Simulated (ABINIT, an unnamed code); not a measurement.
**MgTe (F-43m): one start, several treatments of the self-energy**

Aim: compare treatments of exchange, screening and correlation for the gap of MgTe (F-43m).

Method: LDA and many-body steps on it, plane waves, in ABINIT 10.8.3.

### Step 1. The starting structure

Symmetry: F-43m, No. 216, cubic system. The conventional cell has a = 6.464 Å, b = 6.464 Å, c = 6.464 Å, α = 90.00°, β = 90.00°, γ = 90.00°. Nearest to Mg lie 4 Te at 2.80 Å. Nearest to Te lie 4 Mg at 2.80 Å. Farther neighbours and most contacts between anions are not listed.

The cell and positions are those that the Materials Project relaxed with its own functionals (PBE, PBE+U or r2SCAN), kept fixed. Spin-orbit coupling is left out unless a step names it.

### Step 2. Empty states on the mesh, 4×4×4 mesh, 134 bands

This step: ABINIT 10.8.3; DFT, LDA, plane waves, norm-conserving pseudopotentials.

The sums over transitions need many empty states on a uniform mesh; this step solves for them.

The input, run.abi:

```
acell 3*1.0 Angstrom
rprim 
  0.000000000000 3.231998823900 3.231998823900
  3.231998823900 0.000000000000 3.231998823900
  3.231998823900 3.231998823900 0.000000000000
ntypat 2
znucl 12 52
natom 2
typat 1 2
xred 
  0.000000000000 0.000000000000 0.000000000000
  0.750000000000 0.750000000000 0.750000000000
pp_dirpath "pseudos"
pseudos "Mg.upf, Te.upf"
ecut 38
ngkpt 4 4 4
nshiftk 1
shiftk 0 0 0
kptopt 1
chksymbreak 0
iscf -2
irdden 1
istwfk *1
nband 134
nbdbuf 12
tolwfr 1e-09
nstep 60
prtvol 0
indata_prefix "in"
outdata_prefix "out"
tmpdata_prefix "tmp"
```

Started as:

```bash
> OMP_NUM_THREADS=1 mpirun -n 4 abinit run.abi > log
```

Numbers of over 12 decimals in the logs are rounded to 6 here.

Output:

```text
.Version 10.8.3 of ABINIT. v10.8.2 released Aug 2026.

 Symmetries : space group F-4 3 m (#216); Bravais cF (face-center cubic)
[... echo of the input left out ...]
== DATASET  1 ==================================================================
-   mpi_nproc: 4, omp_nthreads: 1 (-1 if OMP is not activated)

--- !DatasetInfo
iteration_state: {dtset: 1, }
dimensions: {natom: 2, nkpt: 8, mband: 134, nsppol: 1, nspinor: 1, nspden: 1, mpw: 5120, }
cutoff_energies: {ecut:  38.0, pawecutdg:  -1.0, }
[...]
2.53831    2.56428    2.56428    2.56428    2.56710    2.56710    2.59867    2.59867
   2.59867    2.72553    2.79881    2.79881    2.79881    2.90212    2.90213    2.90218
   2.90262    2.90263    2.90274    2.90646    2.93622    2.93656
 prteigrs : prtvol=0 or 1, do not print more k-points.

== END DATASET(S) ==============================================================
================================================================================

 -outvars: echo values of variables after computation  --------
            nband         134
             nkpt           8
          spgroup         216
 [... the other variables as echoed above ...]

 Calculation completed.
```

It took 31 s on 4 MPI ranks of Arm Neoverse V2, shared host; peak memory 0.39 GiB.

This step gave:

```yaml
gap: 2.177 eV
k_of_the_valence_top: 0, 0, 0
k_of_the_conduction_bottom: 0, 0, 0
least_direct_gap: 2.177 eV
k_points_computed: 8
lowest_point_of_the_top_converged_band_above_the_valence_top: 72.6985 eV
```

On this mesh the gap is 2.177 eV.

The density comes from a self-consistent run that is not shown.

### Step 3. Screening, 4×4×4 mesh, 57 bands, screening to 114.3 eV

The RPA dielectric matrix is built and inverted for each q.

This step: RPA screening on LDA, plane waves, norm-conserving pseudopotentials.

run.abi, as its differences from that of step 2:

```diff
@@ -20,10 +20,11 @@
 chksymbreak 0
-iscf -2
-irdden 1
 istwfk *1
-nband 134
-nbdbuf 12
-tolwfr 1e-09
-nstep 60
-prtvol 0
+occopt 1
+irdwfk 1
+optdriver 3
+nband 57
+ecuteps 4.2
+inclvkb 2
+awtr 1
+symchi 1
 indata_prefix "in"
```

Output:

```text
.Version 10.8.3 of ABINIT. v10.8.2 released Aug 2026.

 Symmetries : space group F-4 3 m (#216); Bravais cF (face-center cubic)
[... echo of the input left out ...]
== DATASET  1 ==================================================================
-   mpi_nproc: 4, omp_nthreads: 1 (-1 if OMP is not activated)

--- !DatasetInfo
iteration_state: {dtset: 1, }
dimensions: {natom: 2, nkpt: 8, mband: 57, nsppol: 1, nspinor: 1, nspden: 1, mpw: 5120, }
cutoff_energies: {ecut:  38.0, pawecutdg:  -1.0, }
electrons: {nelect:   2.60000000E+01, charge:   0.00000000E+00, occopt:   1.00000000E+00, tsmear:   1.00000000E-02, }

 SCREENING: Calculation of the susceptibility and dielectric matrices

 Based on a program developped by R.W. Godby, V. Olevano, G. Onida, and L. Reining.
 Incorporated in ABINIT by V. Olevano, G.-M. Rignanese, and M. Torrent.
.Using double precision arithmetic ; gwpc =  8

[... cell and pseudopotentials left out ...]
--------------------------------------------------------------------------------

 ==== K-mesh for the wavefunctions ====
 Number of points in the irreducible wedge :     8
[... list of points left out ...]
 Together with 24 symmetry operations and time-reversal symmetry
 yields    64 points in the full Brillouin Zone.

 ==== Q-mesh for the screening function ====
 Number of points in the irreducible wedge :     8
[... list of points left out ...]
 Together with 24 symmetry operations and time-reversal symmetry
 yields    64 points in the full Brillouin Zone.

 setmesh: FFT mesh size selected  =    32x   32x   32
          total number of points  =        32768

 vcoul_init : cutoff-mode = AUXILIARY_FUNCTION
 q-points for optical limit:   1
     1)      0.000010    0.000020    0.000030

- screening: taking advantage of time-reversal symmetry
- Maximum band index for partially occupied states nbvw = 13
- Remaining bands to be divided among processors   nbcw = 44
- Number of bands treated by each node ~11

 Number of electrons calculated from density =   26.0000; Expected =   26.0000
 average of density, n =  0.057060
 r_s =    1.6114
 omega_plasma =   23.0421 [eV]

 calculating chi0 at frequencies [eV] :
  1    0.000000E+00    0.000000E+00
  2    0.000000E+00    2.304211E+01

--------------------------------------------------------------------------------
  q-point number  1        q = ( 0.000000, 0.000000, 0.000000) [r.l.u.]
--------------------------------------------------------------------------------
[... chi0 elements left out ...]
 For q-point:  0.000010 0.000020 0.000030
  dielectric constant =   6.7025
  dielectric constant without local fields =   7.8435

  Average fulfillment of the sum rule on Im[epsilon] for q-point    1 :     41.02  [%]
[... wings left out ...]
  q-point number  2        q = ( 0.250000, 0.000000, 0.000000) [r.l.u.]
--------------------------------------------------------------------------------
[... chi0 elements left out ...]
  Average fulfillment of the sum rule on Im[epsilon] for q-point    2 :     52.79  [%]

 [... 6 further q-points ...]
```

Run time: 12 s. Hardware: 4 MPI ranks; peak memory 0.81 GiB; 48 s of CPU time.

Numbers from this step:

```yaml
eps_infinity_with_local_fields_on_this_mesh_along_the_program_s_q_direction: 6.702
the_same_without_local_fields: 7.843
plasma_frequency: 23.04 eV
plane_waves_in_the_screening_matrix: 169
```

Local fields lower ε∞ by 15 %.

### Step 4. G0W0, Godby-Needs plasmon pole

The self-energy is evaluated for the states that the input lists, and the levels follow from it, in one-shot runs by the linearised quasiparticle equation.

This step: G0W0 on LDA, plane waves, norm-conserving pseudopotentials.

run.abi, as its differences from that of step 3:

```diff
@@ -23,8 +23,15 @@
 irdwfk 1
-optdriver 3
+optdriver 4
 nband 57
+gwcalctyp 0
+ecutsigx 38
+symsigma 1
+nkptgw 1
+kptgw 
+  0.0000000000 0.0000000000 0.0000000000
+bdgw 
+  11 17
 ecuteps 4.2
-inclvkb 2
-awtr 1
-symchi 1
+irdscr 1
+ppmodel 1
 indata_prefix "in"
```

Output:

```text
.Version 10.8.3 of ABINIT. v10.8.2 released Aug 2026.

 Symmetries : space group F-4 3 m (#216); Bravais cF (face-center cubic)
[... echo of the input left out ...]
== DATASET  1 ==================================================================
-   mpi_nproc: 4, omp_nthreads: 1 (-1 if OMP is not activated)

--- !DatasetInfo
iteration_state: {dtset: 1, }
dimensions: {natom: 2, nkpt: 8, mband: 57, nsppol: 1, nspinor: 1, nspden: 1, mpw: 5120, }
cutoff_energies: {ecut:  38.0, pawecutdg:  -1.0, }
electrons: {nelect:   2.60000000E+01, charge:   0.00000000E+00, occopt:   1.00000000E+00, tsmear:   1.00000000E-02, }

 SIGMA: Calculation of the GW corrections

 Based on a program developped by R.W. Godby, V. Olevano, G. Onida, and L. Reining.
 Incorporated in ABINIT by V. Olevano, G.-M. Rignanese, and M. Torrent.
.Using double precision arithmetic ; gwpc =  8

[... cell and pseudopotentials left out ...]
--------------------------------------------------------------------------------

 ==== K-mesh for the wavefunctions ====
 Number of points in the irreducible wedge :     8
[... list of points left out ...]
 Together with 24 symmetry operations and time-reversal symmetry
 yields    64 points in the full Brillouin Zone.

 ==== Q-mesh for screening function ====
 Number of points in the irreducible wedge :     8
[... list of points left out ...]
 Together with 24 symmetry operations and time-reversal symmetry
 yields    64 points in the full Brillouin Zone.

 vcoul_init : cutoff-mode = AUXILIARY_FUNCTION
 q-points for optical limit:   1
     1)      0.000010    0.000020    0.000030
 setmesh: FFT mesh size selected  =    48x   48x   48
          total number of points  =       110592

 Number of electrons calculated from density =   26.0000; Expected =   26.0000
 average of density, n =  0.057060
 r_s =    1.6114
 omega_plasma =   23.0421 [eV]

 === KS Band Gaps ===
  >>>> For spin  1
   Minimum direct gap =   2.1769 [eV], located at k-point      :   0.0000  0.0000  0.0000
   Fundamental gap    =   2.1769 [eV], Top of valence bands at :   0.0000  0.0000  0.0000
                                       Bottom of conduction at :   0.0000  0.0000  0.0000
 SIGMA fundamental parameters:
 PLASMON POLE MODEL  1
 number of plane-waves for SigmaX                 5029
 number of plane-waves for SigmaC and W            169
 number of plane-waves for wavefunctions          5029
 number of bands                                    57
 number of independent spin polarizations            1
 number of spinorial components                      1
 number of k-points in IBZ                           8
 number of q-points in IBZ                           8
 number of symmetry operations                      24
 number of k-points in BZ                           64
 number of q-points in BZ                           64
 number of frequencies for dSigma/dE                 9
 frequency step for dSigma/dE [eV]                0.25
 number of omega for Sigma on real axis              0
 max omega for Sigma on real axis  [eV]           0.00
 zcut for avoiding poles [eV]                     0.10

 EPSILON^-1 parameters (SCR file):
 dimension of the eps^-1 matrix on file            169
 dimension of the eps^-1 matrix used               169
 number of plane-waves for wavefunctions          5029
 number of bands                                    57
 number of q-points in IBZ                           8
 number of frequencies                               2
 number of real frequencies                          1
 number of imag frequencies                          1

 matrix elements of self-energy operator (all in [eV])

 Perturbative Calculation

--- !SelfEnergy_ee
iteration_state: {dtset: 1, }
kpoint     : [   0.000,    0.000,    0.000, ]
spin       : 1
KS_gap     :    2.177
QP_gap     :    3.742
Delta_QP_KS:    1.565
data: !SigmaeeData |
     Band     E0 <VxcDFT>   SigX SigC(E0)      Z dSigC/dE  Sig(E)    E-E0       E
       11   1.467 -12.024 -14.958   1.832   0.786  -0.272 -12.891  -0.866   0.601
       12   1.467 -12.024 -14.958   1.832   0.786  -0.272 -12.891  -0.866   0.601
       13   1.467 -12.024 -14.958   1.832   0.786  -0.272 -12.891  -0.866   0.601
       14   3.644  -9.878  -5.995  -3.019   0.808  -0.237  -9.180   0.699   4.343
       15   6.878  -9.214  -4.419  -3.624   0.796  -0.257  -8.283   0.931   7.809
       16   6.878  -9.214  -4.419  -3.624   0.796  -0.257  -8.283   0.931   7.809
       17   6.878  -9.214  -4.419  -3.624   0.796  -0.257  -8.283   0.931   7.809

== END DATASET(S) ==============================================================
================================================================================

 -outvars: echo values of variables after computation  --------
           etotal      0.0000000000E+00
            nband          57
             nkpt           8
          spgroup         216
 [... the other variables as echoed above ...]

 Calculation completed.
```

Run time: 3.6 s. Hardware: 4 MPI ranks; peak memory 0.63 GiB; 14 s of CPU time.

Numbers from this step:

| Property | Result |
| --- | --- |
| G0W0 gap on the points computed | 3.742 eV |
| starting gap on the mesh | 2.177 eV |
| k of the valence top | 0, 0, 0 |
| k of the conduction bottom | 0, 0, 0 |
| Z at the valence top | 0.786 |
| Z at the conduction bottom | 0.808 |
| least direct G0W0 gap on the computed points | 3.742 eV |

The gap on the mesh goes from 2.18 eV to 3.74 eV, a correction of +1.56 eV.

### Step 5. G0W0, von der Linden-Horsch plasmon pole

run.abi, as its differences from that of step 4:

```diff
@@ -35,3 +35,3 @@
 irdscr 1
-ppmodel 1
+ppmodel 3
 indata_prefix "in"
```

Output:

```text
.Version 10.8.3 of ABINIT. v10.8.2 released Aug 2026.

 Symmetries : space group F-4 3 m (#216); Bravais cF (face-center cubic)
[... echo of the input left out ...]
== DATASET  1 ==================================================================
-   mpi_nproc: 4, omp_nthreads: 1 (-1 if OMP is not activated)

--- !DatasetInfo
iteration_state: {dtset: 1, }
dimensions: {natom: 2, nkpt: 8, mband: 57, nsppol: 1, nspinor: 1, nspden: 1, mpw: 5120, }
cutoff_energies: {ecut:  38.0, pawecutdg:  -1.0, }
electrons: {nelect:   2.60000000E+01, charge:   0.00000000E+00, occopt:   1.00000000E+00, tsmear:   1.00000000E-02, }

 SIGMA: Calculation of the GW corrections

 Based on a program developped by R.W. Godby, V. Olevano, G. Onida, and L. Reining.
 Incorporated in ABINIT by V. Olevano, G.-M. Rignanese, and M. Torrent.
.Using double precision arithmetic ; gwpc =  8

[... cell and pseudopotentials left out ...]
--------------------------------------------------------------------------------

 ==== K-mesh for the wavefunctions ====
 Number of points in the irreducible wedge :     8
[... list of points left out ...]
 Together with 24 symmetry operations and time-reversal symmetry
 yields    64 points in the full Brillouin Zone.

 ==== Q-mesh for screening function ====
 Number of points in the irreducible wedge :     8
[... list of points left out ...]
 Together with 24 symmetry operations and time-reversal symmetry
 yields    64 points in the full Brillouin Zone.

 vcoul_init : cutoff-mode = AUXILIARY_FUNCTION
 q-points for optical limit:   1
     1)      0.000010    0.000020    0.000030
 setmesh: FFT mesh size selected  =    48x   48x   48
          total number of points  =       110592

 Number of electrons calculated from density =   26.0000; Expected =   26.0000
[...]
number of q-points in BZ                           64
 number of frequencies for dSigma/dE                 9
 frequency step for dSigma/dE [eV]                0.25
 number of omega for Sigma on real axis              0
 max omega for Sigma on real axis  [eV]           0.00
 zcut for avoiding poles [eV]                     0.10

 EPSILON^-1 parameters (SCR file):
 dimension of the eps^-1 matrix on file            169
 dimension of the eps^-1 matrix used               169
 number of plane-waves for wavefunctions          5029
 number of bands                                    57
 number of q-points in IBZ                           8
 number of frequencies                               2
 number of real frequencies                          1
 number of imag frequencies                          1

 matrix elements of self-energy operator (all in [eV])

 Perturbative Calculation

--- !SelfEnergy_ee
iteration_state: {dtset: 1, }
kpoint     : [   0.000,    0.000,    0.000, ]
spin       : 1
KS_gap     :    2.177
QP_gap     :    3.850
Delta_QP_KS:    1.673
data: !SigmaeeData |
     Band     E0 <VxcDFT>   SigX SigC(E0)      Z dSigC/dE  Sig(E)    E-E0       E
       11   1.467 -12.024 -14.958   1.514   0.862  -0.160 -13.248  -1.224   0.243
       12   1.467 -12.024 -14.958   1.514   0.862  -0.160 -13.248  -1.224   0.243
       13   1.467 -12.024 -14.958   1.514   0.862  -0.160 -13.248  -1.224   0.243
       14   3.644  -9.878  -5.995  -3.374   0.880  -0.137  -9.430   0.449   4.093
       15   6.878  -9.214  -4.419  -3.930   0.877  -0.140  -8.456   0.758   7.636
       16   6.878  -9.214  -4.419  -3.930   0.877  -0.140  -8.456   0.758   7.636
       17   6.878  -9.214  -4.419  -3.930   0.877  -0.140  -8.456   0.758   7.636

== END DATASET(S) ==============================================================
================================================================================

 -outvars: echo values of variables after computation  --------
           etotal      0.0000000000E+00
            nband          57
             nkpt           8
          spgroup         216
 [... the other variables as echoed above ...]

 Calculation completed.
```

Run time: 3.1 s. Hardware: 4 MPI ranks; peak memory 0.67 GiB.

This step gave:

```
G0W0 gap on the points computed              : 3.85 eV
starting gap on the mesh                     : 2.177 eV
k of the valence top                         : 0, 0, 0
k of the conduction bottom                   : 0, 0, 0
Z at the valence top                         : 0.862
Z at the conduction bottom                   : 0.88
least direct G0W0 gap on the computed points : 3.85 eV
```

Against G0W0 in ABINIT (4×4×4 mesh, 57 bands, screening to 114.3 eV, Godby-Needs plasmon pole), the gap moves by +0.108 eV.

### Step 6. G0W0, Hybertsen-Louie plasmon pole

run.abi, as its differences from that of step 5:

```diff
@@ -35,3 +35,3 @@
 irdscr 1
-ppmodel 3
+ppmodel 2
 indata_prefix "in"
```

Output:

```text
.Version 10.8.3 of ABINIT. v10.8.2 released Aug 2026.

 Symmetries : space group F-4 3 m (#216); Bravais cF (face-center cubic)
[... echo of the input left out ...]
== DATASET  1 ==================================================================
-   mpi_nproc: 4, omp_nthreads: 1 (-1 if OMP is not activated)

--- !DatasetInfo
iteration_state: {dtset: 1, }
dimensions: {natom: 2, nkpt: 8, mband: 57, nsppol: 1, nspinor: 1, nspden: 1, mpw: 5120, }
cutoff_energies: {ecut:  38.0, pawecutdg:  -1.0, }
[...]
15   6.878  -9.214  -4.419  -3.858   0.865  -0.155  -8.403   0.810   7.688
       16   6.878  -9.214  -4.419  -3.858   0.865  -0.155  -8.403   0.810   7.688
       17   6.878  -9.214  -4.419  -3.858   0.865  -0.155  -8.403   0.810   7.688

== END DATASET(S) ==============================================================
================================================================================

 -outvars: echo values of variables after computation  --------
           etotal      0.0000000000E+00
            nband          57
             nkpt           8
          spgroup         216
 [... the other variables as echoed above ...]

 Calculation completed.
```

The job ended after 3.6 s (4 MPI ranks; peak memory 0.62 GiB; 14 s of CPU time).

This step gave:

```yaml
g0w0_gap_on_the_points_computed: 3.786 eV
starting_gap_on_the_mesh: 2.177 eV
k_of_the_valence_top: 0, 0, 0
k_of_the_conduction_bottom: 0, 0, 0
least_direct_g0w0_gap_on_the_computed_points: 3.786 eV
```

Against G0W0 in ABINIT (4×4×4 mesh, 57 bands, screening to 114.3 eV, Godby-Needs plasmon pole), the gap moves by +0.044 eV.

### Step 7. One-shot COHSEX

This step: one-shot COHSEX on LDA, plane waves, norm-conserving pseudopotentials.

run.abi, as its differences from that of step 6:

```diff
@@ -25,3 +25,3 @@
 nband 57
-gwcalctyp 0
+gwcalctyp 7
 ecutsigx 38
@@ -35,3 +35,2 @@
 irdscr 1
-ppmodel 2
 indata_prefix "in"
```

Output:

```text
.Version 10.8.3 of ABINIT. v10.8.2 released Aug 2026.

 Symmetries : space group F-4 3 m (#216); Bravais cF (face-center cubic)
[... echo of the input left out ...]
== DATASET  1 ==================================================================
-   mpi_nproc: 4, omp_nthreads: 1 (-1 if OMP is not activated)

--- !DatasetInfo
iteration_state: {dtset: 1, }
dimensions: {natom: 2, nkpt: 8, mband: 57, nsppol: 1, nspinor: 1, nspden: 1, mpw: 5120, }
cutoff_energies: {ecut:  38.0, pawecutdg:  -1.0, }
[...]
15   6.878  -9.214  -4.419  -4.902   1.000   0.000  -9.321  -0.108   6.770
       16   6.878  -9.214  -4.419  -4.902   1.000   0.000  -9.321  -0.108   6.770
       17   6.878  -9.214  -4.419  -4.902   1.000   0.000  -9.321  -0.108   6.770

== END DATASET(S) ==============================================================
================================================================================

 -outvars: echo values of variables after computation  --------
           etotal      0.0000000000E+00
            nband          57
             nkpt           8
          spgroup         216
 [... the other variables as echoed above ...]

 Calculation completed.
```

It took 2.6 s on 4 MPI ranks; peak memory 0.21 GiB.

This step gave:

| Item | Value |
| --- | --- |
| quasiparticle gap on the points computed | 4.384 eV |
| starting gap on the mesh | 2.177 eV |
| k of the valence top | 0, 0, 0 |
| k of the conduction bottom | 0, 0, 0 |
| least direct quasiparticle gap on the computed points | 4.384 eV |

Against G0W0 in ABINIT (4×4×4 mesh, 57 bands, screening to 114.3 eV, Godby-Needs plasmon pole), the gap moves by +0.642 eV.

(Continued in part 2 of 2.)

[Paths, hosts, dates, memory and timing lines, banners, echoed tables and standing remarks are left out of the program output.]

[Logs are printed without paths, hosts, clocks, repeated set-up lines and the standing remarks that a program may print on its own settings, such as how far it seeks lower states.]

[Runs of the session that timed out or met a known fault of the program may be left out.]

[Hosts, paths, dates, database ids (printed as entryN), source tags and the programs' standing remarks are cut or masked in the printed files.]

[G0W0 gaps are taken among the corrected bands and points alone; a level outside them can change the order at an edge.]

[Where the unnamed code stands beside ABINIT at settings called matched, ABINIT's density can come from a denser mesh and the files from another edition; pairs whose starting gaps differed by over 0.03 eV were left out, so agreement reads better than it is.]
